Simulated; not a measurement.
# GaN (P6_3mc): Ge_Ga, q = 0

Aim: the structure, spin and electronic states of Ge_Ga in GaN (P6_3mc) with charge 0. The model is a cell of 72 host atoms with 1 Ga taken out and 1 Ge put in.

Method: plane-wave PAW DFT, r2SCAN; relaxation and single points of a defect supercell.

**1. The starting structure**

The cell holds 72 atoms: 35 Ga, 36 N and 1 Ge. Its edges and angles: a = 9.550 Å, b = 9.550 Å, c = 10.368 Å, α = 90.0°, β = 90.0°, γ = 120.0°. It derives from GaN (space group P6_3mc). Nearest the centre at fractional (0.444, 0.556, 0.500): Ge34 at 0.00 Å, N11 at 1.95 Å, N43 at 1.95 Å, N35 at 1.95 Å, N40 at 1.95 Å, Ga9 at 3.18 Å, Ga13 at 3.18 Å, Ga41 at 3.18 Å.

Structure file:

```xyz
72
Lattice="9.5498 0.0000 0.0000 -4.7749 8.2704 0.0000 0.0000 0.0000 10.3677" Properties=species:S:1:pos:R:3 pbc="T T T"
Ga    1.5916    0.9189    2.5873
Ga    0.0000    1.8379    5.1792
N     1.5916    0.9189    4.5405
N     0.0000    1.8379    1.9486
Ga    1.5916    0.9189    7.7711
Ga    0.0000    1.8379   10.3630
N     1.5916    0.9189    9.7243
N     0.0000    1.8379    7.1324
Ga    0.0000    3.6757    2.5873
Ga   -1.5916    4.5947    5.1792
N     0.0000    3.6757    4.5405
N    -1.5916    4.5947    1.9486
Ga    0.0000    3.6757    7.7711
Ga   -1.5916    4.5947   10.3630
N     0.0000    3.6757    9.7243
N    -1.5916    4.5947    7.1324
Ga   -1.5916    6.4325    2.5873
Ga   -3.1833    7.3515    5.1792
N    -1.5916    6.4325    4.5405
N    -3.1833    7.3515    1.9486
Ga   -1.5916    6.4325    7.7711
Ga   -3.1833    7.3515   10.3630
N    -1.5916    6.4325    9.7243
N    -3.1833    7.3515    7.1324
Ga    4.7749    0.9189    2.5873
Ga    3.1833    1.8379    5.1792
N     4.7749    0.9189    4.5405
N     3.1833    1.8379    1.9486
Ga    4.7749    0.9189    7.7711
Ga    3.1833    1.8379   10.3630
N     4.7749    0.9189    9.7243
N     3.1833    1.8379    7.1324
Ga    3.1833    3.6757    2.5873
Ge    1.5916    4.5947    5.1792
N     3.1833    3.6757    4.5405
N     1.5916    4.5947    1.9486
Ga    3.1833    3.6757    7.7711
Ga    1.5916    4.5947   10.3630
N     3.1833    3.6757    9.7243
N     1.5916    4.5947    7.1324
Ga    1.5916    6.4325    2.5873
Ga    0.0000    7.3515    5.1792
N     1.5916    6.4325    4.5405
N     0.0000    7.3515    1.9486
Ga    1.5916    6.4325    7.7711
Ga    0.0000    7.3515   10.3630
N     1.5916    6.4325    9.7243
N     0.0000    7.3515    7.1324
Ga    7.9582    0.9189    2.5873
Ga    6.3665    1.8379    5.1792
N     7.9582    0.9189    4.5405
N     6.3665    1.8379    1.9486
Ga    7.9582    0.9189    7.7711
Ga    6.3665    1.8379   10.3630
N     7.9582    0.9189    9.7243
N     6.3665    1.8379    7.1324
Ga    6.3665    3.6757    2.5873
Ga    4.7749    4.5947    5.1792
N     6.3665    3.6757    4.5405
N     4.7749    4.5947    1.9486
Ga    6.3665    3.6757    7.7711
Ga    4.7749    4.5947   10.3630
N     6.3665    3.6757    9.7243
N     4.7749    4.5947    7.1324
Ga    4.7749    6.4325    2.5873
Ga    3.1833    7.3515    5.1792
N     4.7749    6.4325    4.5405
N     3.1833    7.3515    1.9486
Ga    4.7749    6.4325    7.7711
Ga    3.1833    7.3515   10.3630
N     4.7749    6.4325    9.7243
N     3.1833    7.3515    7.1324
```

Screening for the image-charge correction: ε∞ = (5.83, 5.83, 6.02), ε0 = (10.10, 10.10, 11.19), computed on the host (DFPT, PBEsol, on the r2SCAN cell), and a cell off the functional's own equilibrium shifts the ionic part.

The cell's shortest repeat is 9.5 Å.

Spin is on, and the cell's moment is fixed at 1 μB.

**2. Relaxation, r2SCAN**

Each atom starts 0.05 Å or so off its site in a random direction: a symmetric start keeps its symmetry, and would miss off-centre moves and Jahn–Teller distortions. Forces are taken at one point at (¼, ¼, ¼). The electron count is odd, so at least one spin is unpaired; this run locks the moment at 1 μB.

The input, q0_M1.relax/input.yaml:

```yaml
crystal:
  lattice:
    - [3.18327254, 0.0, 0.0]
    - [-1.59163627, 2.75679489, 0.0]
    - [0.0, 0.0, 5.18383161]
  atoms:
    - { symbol: Ga, position: [0.66666667, 0.33333333, 0.49910624] }
    - { symbol: Ga, position: [0.33333333, 0.66666667, 0.99910624] }
    - { symbol: "N", position: [0.66666667, 0.33333333, 0.87589376] }
    - { symbol: "N", position: [0.33333333, 0.66666667, 0.37589376] }
  supercell: [3, 3, 2]
  defects: [{ substitution: { at: 33, symbol: Ge } }]
basis:
  ecutwfc: 500
  xc_grid: 2
hamiltonian:
  xc: r2scan
  pseudopotentials: { kind: paw, paw: { folder: soft_1 } }
kpoints:
  mp_grid: { grid: [1, 1, 1], shift: [0.25, 0.25, 0.25] }
magnetization:
  spin_polarized: true
  initial_magnetization: 1
  spin_locking: { lock_magnetization: hard }
scf:
  occupations: { method: fixed }
  max_iter: 60
output:
  forces: true
  charged_corrections: { epsilon: [5.83, 5.83, 6.02], static_epsilon: [10.1, 10.1, 11.19] }
relax:
  f_tol: 0.02
  max_steps: 80
  random_displacement: { amplitude: 0.05, seed: 7929 }
checkpoint:
  write: "../q0_M1.relax.run"
  compress: false
  write_wavefunctions: true
  write_every: 100000
```

On the command line:

```
$ dft run input.yaml --threads 4 --pin off --max-ram 15073MiB --backend cpu --events-out ev --progress --plain --runs-dir out
```

Numbers of over 12 decimals in the logs are rounded to 6 here.

Output:

```text
[... repeated set-up lines and file paths are left out, and long positions are rounded to six places ...]
Warning: This run holds its total moment fixed (magnetization.spin_locking.lock_magnetization: hard) and mixes its density by anderson or broyden (scf.mixing.algorithm, typed or taken by auto). [...]
Engine: dft, aarch64-unknown-linux-gnu
Pseudopotentials: kind: paw
Pseudopotential: Ga, paw, valence charge 13, recommended cutoff 500 eV (meta_gga), soft_1/Ga.paw
Pseudopotential: N, paw, valence charge 5, recommended cutoff 500 eV (meta_gga), soft_1/N.paw
Pseudopotential: Ge, paw, valence charge 14, recommended cutoff 500 eV (meta_gga), soft_1/Ge.paw
Functional definition: r2SCAN
  parameter k0 = 0.174
  parameter k1 = 0.065
  parameter a1 = 4.9479
  exchange = r2scan_x(k0 = k0, k1 = k1, a1 = a1)
  correlation = r2scan_c
Crystal: 72 atoms, lattice volume = 818.845 Å³
Basis set: ecut = 500 eV, 20899 PW (Γ), exchange–correlation on 144×144×160 points (8 copies of the dense FFT grid, shifted against one another)
Bands: 397, of which v1, the nominal top of the filled ones, is band 325 counted from 1 (324 counted from 0)
Symmetry: 1 space group operations
k-points: 1
Non-local potential: Ga, projectors of the file, l = 0: 2, l = 1: 2, l = 2: 3, l = 3: 1
Non-local potential: N, projectors of the file, l = 0: 2, l = 1: 2, l = 2: 1
Non-local potential: Ge, projectors of the file, l = 0: 2, l = 1: 2, l = 2: 3, l = 3: 1
PAW form: soft (Blöchl's): semilocal exchange-correlation on the pseudo side does not see the compensation charge
PAW frozen core: Ga, regenerated for the run's functional (the file was generated under x = pbe(κ = 0.804, μ = 0.219515), c = pbe(β = 0.066725))
PAW frozen core: N, regenerated for the run's functional (the file was generated under x = pbe(κ = 0.804, μ = 0.219515), c = pbe(β = 0.066725))
PAW frozen core: Ge, regenerated for the run's functional (the file was generated under x = pbe(κ = 0.804, μ = 0.219515), c = pbe(β = 0.066725))
PAW one-centre angular grid: Ga, 590 points (default); XC on 160 Gauss nodes
PAW one-centre angular grid: N, 302 points (default); XC on 160 Gauss nodes
PAW one-centre angular grid: Ge, 590 points (default); XC on 160 Gauss nodes
Initial density: superposition of atomic densities (chi_scale 0.1, normalization cell, long waves kept (reshape's long-wave potential 0.09 eV rms))
Starting moments: Σ|m| = 1 μB on 72 of 72 sites
Initial wavefunctions: pseudopotential atomic-orbital guess
Functional: x = r2scan, c = r2scan; τ floored in thin density (d = 2e-4 eV/Å³)
SCF iter   1: F=—  HF=-150877.470730 eV  |F-HF|=—  |Δ(HF+E_count)|=         —  Δρ=5.87e-2 (↑5.70e-2 ↓5.87e-2)  dr2=9.13e1  dr2_τ=2.57e0  dr2_m=2.07e-2  M=1.000 μB ∫|m|=1.037 μB  β_m=1.20  ethr=3.10e-3  ⟨swp⟩=4.0  Hψ=2702  notcnv=0  defer=134
preconditioner: auto → Resta (q_TF=auto, 2.625 Å⁻¹)  ε∞=4.4  [insulator: Δε(μ)=0.764 eV  Ē_g=18.050 eV  n_scr=236 (ndim 8)  ℏωp=33.1 eV  f_vac=0.000  ε∞_Penn≈4.4]
spin=Collinear: Resta preconditioning applied to the charge; magnetization (m = ρ↑ − ρ↓) channel mixes plain (no charge-response kernel on spin).
SCF iter   2: F=—  HF=-150862.339300 eV  |F-HF|=—  |Δ(HF+E_count)|=    1.51e1  Δρ=3.68e-2 (↑3.68e-2 ↓3.63e-2)  dr2=3.23e1  dr2_τ=1.31e-1  dr2_m=1.83e-3  M=1.000 μB ∫|m|=1.096 μB  β_m=1.20  ethr=3.10e-3  ⟨swp⟩=2.0  Hψ=1498  notcnv=0  defer=130  κ⁻¹=1.0e0(r=1)
SCF iter   3: F=—  HF=-150859.668915 eV  |F-HF|=—  |Δ(HF+E_count)|=    2.67e0  Δρ=1.69e-2 (↑1.66e-2 ↓1.69e-2)  dr2=5.01e0  dr2_τ=3.02e-2  dr2_m=4.01e-3  M=1.000 μB ∫|m|=1.162 μB  β_m=1.20  ethr=3.10e-3  ⟨swp⟩=2.5  Hψ=1195  notcnv=0  defer=133  κ⁻¹=7.4e-2(r=2)
SCF iter   4: F=—  HF=-150859.620434 eV  |F-HF|=—  |Δ(HF+E_count)|=   4.85e-2  Δρ=9.58e-3 (↑9.58e-3 ↓9.38e-3)  dr2=1.65e0  dr2_τ=1.54e-2  dr2_m=3.11e-4  M=1.000 μB ∫|m|=1.168 μB  β_m=1.20  ethr=7.72e-4  ⟨swp⟩=2.0  Hψ=873  notcnv=0  defer=140  κ⁻¹=9.7e-3(r=3)
SCF iter   5: F=—  HF=-150859.530076 eV  |F-HF|=—  |Δ(HF+E_count)|=   9.04e-2  Δρ=2.41e-3 (↑2.41e-3 ↓2.10e-3)  dr2=9.38e-2  dr2_τ=7.58e-4  dr2_m=2.79e-3  M=1.000 μB ∫|m|=1.143 μB  β_m=1.20  ethr=2.54e-4  ⟨swp⟩=3.0  Hψ=1081  notcnv=0  defer=140  κ⁻¹=3.4e-4(r=4)
SCF iter   6: F=—  HF=-150859.563158 eV  |F-HF|=—  |Δ(HF+E_count)|=   3.31e-2  Δρ=1.76e-3 (↑1.68e-3 ↓1.76e-3)  dr2=4.49e-2  dr2_τ=3.08e-4  dr2_m=8.03e-5  M=1.000 μB ∫|m|=1.141 μB  β_m=1.20  ethr=1.45e-5  ⟨swp⟩=3.0  Hψ=1315  notcnv=0  defer=141  κ⁻¹=2.5e-4(r=5)
SCF iter   7: F=—  HF=-150859.590877 eV  |F-HF|=—  |Δ(HF+E_count)|=   2.77e-2  Δρ=8.86e-4 (↑8.86e-4 ↓7.78e-4)  dr2=1.08e-2  dr2_τ=7.46e-5  dr2_m=4.25e-4  M=1.000 μB ∫|m|=1.142 μB  β_m=1.20  ethr=6.92e-6  ⟨swp⟩=2.0  Hψ=1416  notcnv=0  defer=141  κ⁻¹=6.3e-5(r=6)
SCF iter   8: F=—  HF=-150859.594805 eV  |F-HF|=—  |Δ(HF+E_count)|=   3.93e-3  Δρ=4.21e-4 (↑3.83e-4 ↓4.21e-4)  dr2=3.23e-3  dr2_τ=1.69e-5  dr2_m=6.94e-5  M=1.000 μB ∫|m|=1.143 μB  β_m=1.20  ethr=1.67e-6  ⟨swp⟩=2.5  Hψ=1308  notcnv=0  defer=141  κ⁻¹=4.3e-5(r=7)
SCF iter   9: F=—  HF=-150859.595080 eV  |F-HF|=—  |Δ(HF+E_count)|=   2.74e-4  Δρ=1.12e-4 (↑9.63e-5 ↓1.12e-4)  dr2=1.48e-4  dr2_τ=1.82e-6  dr2_m=4.80e-6  M=1.000 μB ∫|m|=1.142 μB  β_m=1.20  ethr=4.98e-7  ⟨swp⟩=2.0  Hψ=1380  notcnv=0  defer=141  κ⁻¹=4.3e-6(r=8)
SCF iter  10: F=—  HF=-150859.595355 eV  |F-HF|=—  |Δ(HF+E_count)|=   2.76e-4  Δρ=7.54e-5 (↑7.54e-5 ↓7.05e-5)  dr2=7.58e-5  dr2_τ=8.70e-7  dr2_m=1.76e-6  M=1.000 μB ∫|m|=1.142 μB  β_m=1.20  ethr=2.28e-8  ⟨swp⟩=2.0  Hψ=1307  notcnv=0  defer=141  κ⁻¹=1.2e-6(r=8)
SCF iter  11: F=—  HF=-150859.595577 eV  |F-HF|=—  |Δ(HF+E_count)|=   2.22e-4  Δρ=3.36e-5 (↑3.26e-5 ↓3.36e-5)  dr2=1.38e-5  dr2_τ=1.48e-7  dr2_m=2.36e-7  M=1.000 μB ∫|m|=1.141 μB  β_m=1.20  ethr=1.17e-8  ⟨swp⟩=2.0  Hψ=1298  notcnv=0  defer=141  κ⁻¹=2.0e-6(r=8)
SCF iter  12: F=-150859.595618 eV  HF=-150859.595612 eV  |F-HF|=5.63e-6  |Δ(HF+E_count)|=   3.54e-5  Δρ=2.10e-5 (↑2.10e-5 ↓1.96e-5)  dr2=6.76e-6  dr2_τ=4.72e-8  dr2_m=3.00e-8  M=1.000 μB ∫|m|=1.141 μB  ethr=1.54e-9  ⟨swp⟩=3.0  Hψ=2088  notcnv=0
SCF 1 converged in 12 iterations: F = -150859.595618 eV  dr2 = 6.76e-6
  greatest PAW one-centre occupation: 0.998 electrons in one spin orbital (limit 2), on the Ge atom at site 33 (counted from 0), in its partial waves of l = 2
relax step   1: F+E_penalty+E_count = -150859.59561812 eV  Δ(F+E_penalty+E_count) = +0.000e0 eV  max|allowed force component| = 1.334e0 eV/Å  Δτ_max = 0.0000 Å  (12 SCF iters, dr2 threshold 1.00e-5 eV, accepted)
[... the SCF cycles and remarks between the steps are left out from here to the last step ...]
relax step   2: F+E_penalty+E_count = -150860.90301660 eV  Δ(F+E_penalty+E_count) = -1.307e0 eV  max|allowed force component| = 8.346e-1 eV/Å  Δτ_max = 0.0528 Å  (8 SCF iters, dr2 threshold 1.00e-4 eV, accepted)
relax step   3: F+E_penalty+E_count = -150861.22826323 eV  Δ(F+E_penalty+E_count) = -3.252e-1 eV  max|allowed force component| = 4.385e-1 eV/Å  Δτ_max = 0.0497 Å  (8 SCF iters, dr2 threshold 4.35e-5 eV, accepted)
relax step   4: F+E_penalty+E_count = -150861.34775948 eV  Δ(F+E_penalty+E_count) = -1.195e-1 eV  max|allowed force component| = 8.036e-2 eV/Å  Δτ_max = 0.0257 Å  (7 SCF iters, dr2 threshold 5.31e-5 eV, accepted)
relax step   5: F+E_penalty+E_count = -150861.34973437 eV  Δ(F+E_penalty+E_count) = -1.975e-3 eV  max|allowed force component| = 2.080e-2 eV/Å  Δτ_max = 0.0044 Å  (8 SCF iters, dr2 threshold 4.04e-7 eV, accepted)
SCF iter   1: F=—  HF=-150861.349227 eV  |F-HF|=—  |Δ(HF+E_count)|=         —  Δρ=1.11e-4 (↑1.03e-4 ↓1.11e-4)  dr2=1.40e-4  dr2_τ=1.05e-4  dr2_m=3.55e-7  M=1.000 μB ∫|m|=1.117 μB  β_m=1.20  ethr=2.88e-7  ⟨swp⟩=4.0  Hψ=1791  notcnv=0  defer=141
SCF iter   2: F=—  HF=-150861.349353 eV  |F-HF|=—  |Δ(HF+E_count)|=   1.27e-4  Δρ=7.71e-5 (↑7.71e-5 ↓7.59e-5)  dr2=6.58e-5  dr2_τ=1.74e-7  dr2_m=1.35e-8  M=1.000 μB ∫|m|=1.117 μB  β_m=1.20  ethr=2.16e-8  ⟨swp⟩=2.0  Hψ=1480  notcnv=0  defer=134  κ⁻¹=1.0e0(r=1)
SCF iter   3: F=—  HF=-150861.349856 eV  |F-HF|=—  |Δ(HF+E_count)|=   5.02e-4  Δρ=4.02e-5 (↑3.92e-5 ↓4.02e-5)  dr2=1.92e-5  dr2_τ=8.38e-8  dr2_m=4.62e-9  M=1.000 μB ∫|m|=1.117 μB  β_m=1.20  ethr=1.01e-8  ⟨swp⟩=2.5  Hψ=1087  notcnv=0  defer=134  κ⁻¹=1.0e-1(r=2)
SCF iter   4: F=—  HF=-150861.349858 eV  |F-HF|=—  |Δ(HF+E_count)|=   2.31e-6  Δρ=7.93e-6 (↑7.76e-6 ↓7.93e-6)  dr2=1.77e-6  dr2_τ=9.14e-9  dr2_m=2.43e-9  M=1.000 μB ∫|m|=1.117 μB  β_m=1.20  ethr=2.96e-9  ⟨swp⟩=2.0  Hψ=1306  notcnv=0  defer=134  κ⁻¹=2.2e-3(r=3)
SCF iter   5: F=—  HF=-150861.349859 eV  |F-HF|=—  |Δ(HF+E_count)|=   7.07e-7  Δρ=4.84e-6 (↑4.84e-6 ↓4.61e-6)  dr2=5.91e-7  dr2_τ=2.62e-9  dr2_m=1.92e-9  M=1.000 μB ∫|m|=1.117 μB  β_m=1.20  ethr=2.72e-10  ⟨swp⟩=2.0  Hψ=1087  notcnv=0  defer=134  κ⁻¹=8.1e-4(r=4)
SCF iter   6: F=—  HF=-150861.349859 eV  |F-HF|=—  |Δ(HF+E_count)|=   1.41e-7  Δρ=1.94e-6 (↑1.70e-6 ↓1.94e-6)  dr2=8.86e-8  dr2_τ=5.11e-10  dr2_m=1.41e-9  M=1.000 μB ∫|m|=1.117 μB  β_m=1.20  ethr=1.54e-11  ⟨swp⟩=2.0  Hψ=2673  notcnv=0  κ⁻¹=3.6e-4(r=5)
SCF iter   7: F=-150861.349859 eV  HF=-150861.349859 eV  |F-HF|=2.18e-8  |Δ(HF+E_count)|=   9.43e-9  Δρ=5.93e-7 (↑5.14e-7 ↓5.93e-7)  dr2=5.42e-9  dr2_τ=4.57e-11  dr2_m=2.20e-10  M=1.000 μB ∫|m|=1.117 μB  ethr=1.36e-11  ⟨swp⟩=3.0  Hψ=2095  notcnv=0
SCF 6 converged in 7 iterations: F = -150861.349859 eV  dr2 = 5.42e-9
relax step   6: F+E_penalty+E_count = -150861.34985875 eV  Δ(F+E_penalty+E_count) = -1.244e-4 eV  max|allowed force component| = 3.390e-3 eV/Å  Δτ_max = 0.0020 Å  (7 SCF iters, accepted)
NSCF: frozen V_eff on 1 k-points
the band table was solved once a step of the walk had ended and its energy, with any forces and stress, was formed, with the checks that follow a solve (2946 applications of the Hamiltonian). They found nothing against the state; [...]
iter 1 solved again at ethr=1.00e-12 eV; its pass at ethr=3.10e-3 eV (dr2=5.41e-9 eV) is discarded
SCF iter   1: F=—  HF=-150861.349859 eV  |F-HF|=—  |Δ(HF+E_count)|=         —  Δρ=5.93e-7 (↑5.14e-7 ↓5.93e-7)  dr2=5.42e-9  dr2_τ=4.57e-11  dr2_m=2.20e-10  M=1.000 μB ∫|m|=1.117 μB  β_m=1.20  ethr=1.00e-12  ⟨swp⟩=2.0  Hψ=2843  notcnv=0
SCF iter   2: F=-150861.349859 eV  HF=-150861.349859 eV  |F-HF|=1.24e-8  |Δ(HF+E_count)|=   1.16e-8  Δρ=4.31e-7 (↑4.31e-7 ↓4.05e-7)  dr2=3.21e-9  dr2_τ=2.46e-11  dr2_m=9.58e-12  M=1.000 μB ∫|m|=1.117 μB  ethr=1.00e-12  ⟨swp⟩=2.0  Hψ=1451  notcnv=0
SCF 7 converged in 2 iterations: F = -150861.349859 eV  dr2 = 3.21e-9
NSCF: frozen V_eff on 1 k-points
the band table was solved once a step of the walk had ended and its energy, with any forces and stress, was formed, with the checks that follow a solve (2241 applications of the Hamiltonian). They found nothing against the state; [...]
SCF converged after 2 iterations
Stability not checked: this state was not tested for a lower state beside it, because the mixer in use, unlike msr1, does not test its closes by its own steps (another_mixer; see scf.mixing.algorithm and scf.lower_state_search)
Magnetization: 1.0000 μB (325.0000 up, 324.0000 down)
Absolute magnetization: 1.0778 μB (∫|ρ↑−ρ↓|, with the PAW one-centre terms)
Spin contamination: 0.0004 ħ² per cell (⟨S²⟩ above its minimum at these occupations)
Per-site moments (μB) at R_I (Å): [(0.00132048, 0.800987), (0.00160559, 0.799314), (0.014706, 0.799314), [... 69 left out ...]
Free energy (F): -150861.349859 eV
Harris-Foulkes:  -150861.349859 eV  (|F-HF|=1.24e-8)
Internal energy: -150861.349859 eV  (E = F + TS)
E sigma→0 (E₀):  -150861.349859 eV
Fermi energy:    13.215820 (↑ 13.215820, ↓ 9.188965) eV
--- Per-component energies (eV) ---
  E_band       = -628.935393
  E_kinetic    = 8640.829554
  E_local      = -51631.380340  (includes V_loc(G=0)·N_el)
  E_nonlocal   = -1598.653149
  E_hartree    = 32445.207671
  E_xc         = -4181.924890
  E_vxc        = -5055.948787  (∫ρ·V_xc dr)
  E_paw        = -77107.051185  (= ΣΔE_a)
  E_vpaw       = -16150.023451  (= ΣTr[D̂ρ^β])
  E_aug_tail   = 0.000836  (compensation charges beyond the density's cutoff)
  E_vtau       = 275.824828  (kinetic-family band-sum trace: ∫τ·v_τ [+ j·A + Jᵃ·Aᵃ] dr)
  E_ewald      = -57403.370975
  E_core_change = -25.007380  (= ΣΔE_core)
  E_smearing   = -0.000000  (= −TS)
  E_closure    = -0.000000  (closes the sum)
  Σ components = -150861.349859   (vs F -150861.349859, Δ=0.00e0)
--- Forces (eV/Å), atoms counted from 1 ---
  atom   1  Ga    -0.00132573    -0.00146950    -0.00033269
  atom   2  Ga    -0.00025495    -0.00169120    -0.00068843
  [... 6 atoms left out ...]
  atom   9  Ga     0.00073781     0.00009643     0.00091382
  [... 1 atom left out ...]
  atom  11  N      0.00008667    -0.00111184    -0.00176733
  [... 1 atom left out ...]
  atom  13  Ga    -0.00166637    -0.00101913     0.00077883
  [... 19 atoms left out ...]
  atom  33  Ga    -0.00060322    -0.00067198     0.00070884
  atom  34  Ge     0.00125089    -0.00100824    -0.00327136
  atom  35  N     -0.00019535    -0.00013223     0.00061393
  [... 4 atoms left out ...]
  atom  40  N      0.00124651    -0.00035347     0.00338579
  atom  41  Ga    -0.00024450    -0.00032434     0.00090180
  [... 1 atom left out ...]
  atom  43  N      0.00102463     0.00171457    -0.00218710
  [... 1 atom left out ...]
  atom  45  Ga     0.00071327     0.00174729    -0.00003709
  [... 27 atoms left out ...]
  max |Σ_I F_I| component: 8.87e-3 eV/Å
--- Band table (eV) ---
  k-point 0 ↑: bands = ["-15.3818", "-15.3792", "-15.3771", "-15.2701", [... 389 left out ...] "18.4996", "18.6184", "18.7937", "18.8828"]
  k-point 0 ↓: bands = ["-15.3711", "-15.3689", "-15.3672", "-15.2589", [... 389 left out ...] "18.5475", "18.6598", "18.8231", "18.9251"]
--- Relaxed structure (6 steps of the walk, 6 accepted, 0 SCFs on fresh bases) ---
  F+E_penalty+E_count = -150861.34985875 eV   max|allowed force component| = 3.390e-3 eV/Å
  atoms:
    - { symbol: Ga, position: [0.222005, 0.111369, 0.249494] }
    - { symbol: Ga, position: [0.110291, 0.220808, 0.500622] }
    [... 6 atoms left out ...]
    - { symbol: Ga, position: [0.222580, 0.445154, 0.247506] }
    [... 1 atom left out ...]
    - { symbol: N, position: [0.228452, 0.448281, 0.439637] }
    [... 1 atom left out ...]
    - { symbol: Ga, position: [0.219751, 0.443784, 0.749936] }
    [... 19 atoms left out ...]
    - { symbol: Ga, position: [0.555344, 0.444959, 0.247449] }
    - { symbol: Ge, position: [0.444333, 0.556146, 0.499745] }
    - { symbol: N, position: [0.552296, 0.447931, 0.439426] }
    [... 4 atoms left out ...]
    - { symbol: N, position: [0.444014, 0.556084, 0.682909] }
    - { symbol: Ga, position: [0.555269, 0.778003, 0.247484] }
    [... 1 atom left out ...]
    - { symbol: N, position: [0.552067, 0.772089, 0.439486] }
    [... 1 atom left out ...]
    - { symbol: Ga, position: [0.556382, 0.780444, 0.749908] }
    [... 27 atoms left out ...]
```

It took 6.3 min on 4 threads of Arm Neoverse V2, shared host; peak memory 5 GiB; 25 min of CPU time.

Step by step:

```
step  energy less that of the first step (eV)  largest force component (eV/Å)
   1                                   0.0000                          1.3343
   2                                  -1.3074                          0.8346
   3                                  -1.6326                          0.4385
   4                                  -1.7521                          0.0804
   5                                  -1.7541                          0.0208
   6                                  -1.7542                          0.0034
```

The atoms that moved most (Å, from the sites as typed, ahead of the random displacement, the mean shift of all atoms taken out):

```
atom      dx      dy      dz  length
 N11   0.046   0.027   0.015   0.056
 N40  -0.002   0.000  -0.054   0.054
 N43  -0.001  -0.052   0.014   0.053
 N35  -0.043   0.024   0.013   0.051
Ga33   0.001   0.000  -0.024   0.024
 Ga9   0.005   0.001  -0.023   0.024
Ga41   0.001  -0.003  -0.024   0.024
Ga10  -0.013   0.014   0.008   0.021
```

The largest force component ends at 0.0034 eV/Å, within the tolerance of 0.02 eV/Å. The energy fell by 1.75 eV, counted from the randomly displaced start.

Neighbours of Ge34 at the end:

| atom | distance (Å) |
| --- | --- |
| N11 | 1.891 |
| N43 | 1.892 |
| N35 | 1.894 |
| N40 | 1.899 |
| Ga45 | 3.189 |
| Ga37 | 3.189 |
| Ga13 | 3.190 |
| Ga58 | 3.194 |
| Ga9 | 3.194 |
| Ga66 | 3.195 |
| Ga41 | 3.195 |
| Ga26 | 3.195 |
| Ga2 | 3.196 |
| Ga33 | 3.197 |
| Ga42 | 3.198 |
| Ga10 | 3.198 |

(Continued in part 2 of 2.)

[Logs are printed without paths, hosts, clocks, repeated set-up lines and the standing remarks that a program may print on its own settings, such as how far it seeks lower states.]

[Hosts, paths, dates, database ids (printed as entryN), source tags and the programs' standing remarks are cut or masked in the printed files.]

[A defect's name tells the site on which it was built; relaxed atoms can leave that site.]

[For some hosts the program warned that the k-mesh of the response run may be too coarse for force constants and the static dielectric constant; such warnings are not shown here.]
